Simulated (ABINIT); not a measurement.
A series of runs on SiC (F-43m).

It takes space group F-43m (No. 216, cubic). Conventional cell: a = 4.358 Å, b = 4.358 Å, c = 4.358 Å, α = 90.00°, β = 90.00°, γ = 90.00°. Nearest to Si lie 4 C at 1.89 Å. Nearest to C lie 4 Si at 1.89 Å. Farther neighbours are not listed.

```cif
data_structure
_symmetry_space_group_name_H-M 'P 1'
_symmetry_Int_Tables_number 1
_cell_length_a 3.0816
_cell_length_b 3.0816
_cell_length_c 3.0816
_cell_angle_alpha 60.000
_cell_angle_beta 60.000
_cell_angle_gamma 60.000
_cell_volume 20.69
loop_
_atom_site_label
_atom_site_type_symbol
_atom_site_fract_x
_atom_site_fract_y
_atom_site_fract_z
_atom_site_occupancy
Si1 Si 0.00000 0.00000 0.00000 1
C2 C 0.25000 0.25000 0.25000 1
```

The cell and positions come from the Crystallography Open Database and are kept as given unless a step says otherwise.

G0W0 on PBE (6×6×6 mesh, Godby-Needs plasmon pole), bands and screening cutoff raised together. Program: ABINIT 10.8.3.

```tsv
run	1000 / bands	G0W0 gap (eV)
529 bands, screening to 598.7 eV	1.89	2.182
365 bands, screening to 466.9 eV	2.74	2.173
248 bands, screening to 359.2 eV	4.032	2.157
162 bands, screening to 269.4 eV	6.173	2.124
69 bands, screening to 149.7 eV	14.49	1.990
```

Question: Fit the values against 1000 / bands by a straight line and predict the withheld run, 108 bands, screening to 203.5 eV (1000 / bands = 9.259). How good is the prediction?

Least squares: the means are x = 5.866 and y = 2.125 eV; Σ(x − x̄)(y − ȳ) = -1.6 and Σ(x − x̄)² = 103.5, so the slope is -0.01547.

G0W0: 2.216 −0.01547 x eV, with an r.m.s. residual of 0.003 eV. It predicts 2.073 eV; the run gave 2.084 eV, a miss of +0.011 eV, 6 % of the range of the series. The prediction is good.

With all rows in place the slope between neighbours lies between -0.01796 and -0.0106, so the series is no line and its intercept is not to be trusted; the two rows nearest to it give 2.202 eV.

Limits: not at the basis limit.

Measured cost of this study's runs, whether or not they are used above (ABINIT, PBE, SiC, 2 atoms, cutoff 37 Ha), all on 4 MPI ranks of Arm Neoverse V1, shared host:

| run | k-mesh | bands | screening cutoff | frequencies | wall time |
| --- | --- | --- | --- | --- | --- |
| SCF | 8×8×8 | – | – | – | 4.2 s |
| states at fixed density | 6×6×6 | 537 | – | – | 17 s |
| screening | 6×6×6 | 69 | 5.5 Ha | plasmon pole | 24 s |
| G0W0 self-energy | 6×6×6 | 69 | 5.5 Ha | plasmon pole | 5.1 s |
| screening | 6×6×6 | 108 | 7.5 Ha | plasmon pole | 42 s |
| G0W0 self-energy | 6×6×6 | 108 | 7.5 Ha | plasmon pole | 13 s |
| screening | 6×6×6 | 162 | 9.9 Ha | plasmon pole | 72 s |
| G0W0 self-energy | 6×6×6 | 162 | 9.9 Ha | plasmon pole | 31 s |
| screening | 6×6×6 | 248 | 13.2 Ha | plasmon pole | 2.6 min |
| G0W0 self-energy | 6×6×6 | 248 | 13.2 Ha | plasmon pole | 2.1 min |
| screening | 6×6×6 | 365 | 17.2 Ha | plasmon pole | 7.5 min |
| G0W0 self-energy | 6×6×6 | 365 | 17.2 Ha | plasmon pole | 5.9 min |
| screening | 6×6×6 | 529 | 22 Ha | plasmon pole | 20 min |
| G0W0 self-energy | 6×6×6 | 529 | 22 Ha | plasmon pole | 19 min |

Each time is that of one step. Some steps read the files of earlier runs, which need not all be listed here.

[Paths, hosts, dates, memory and timing lines, banners, echoed tables and standing remarks are left out of the program output.]

[Logs are printed without paths, hosts, clocks, repeated set-up lines and the standing remarks that a program may print on its own settings, such as how far it seeks lower states.]

[Runs of the session that timed out or met a known fault of the program may be left out.]

[Hosts, paths, dates, database ids (printed as entryN), source tags and the programs' standing remarks are cut or masked in the printed files.]

[G0W0 gaps are taken among the corrected bands and points alone; a level outside them can change the order at an edge.]

[Where the unnamed code stands beside ABINIT at settings called matched, ABINIT's density can come from a denser mesh and the files from another edition; pairs whose starting gaps differed by over 0.03 eV were left out, so agreement reads better than it is.]
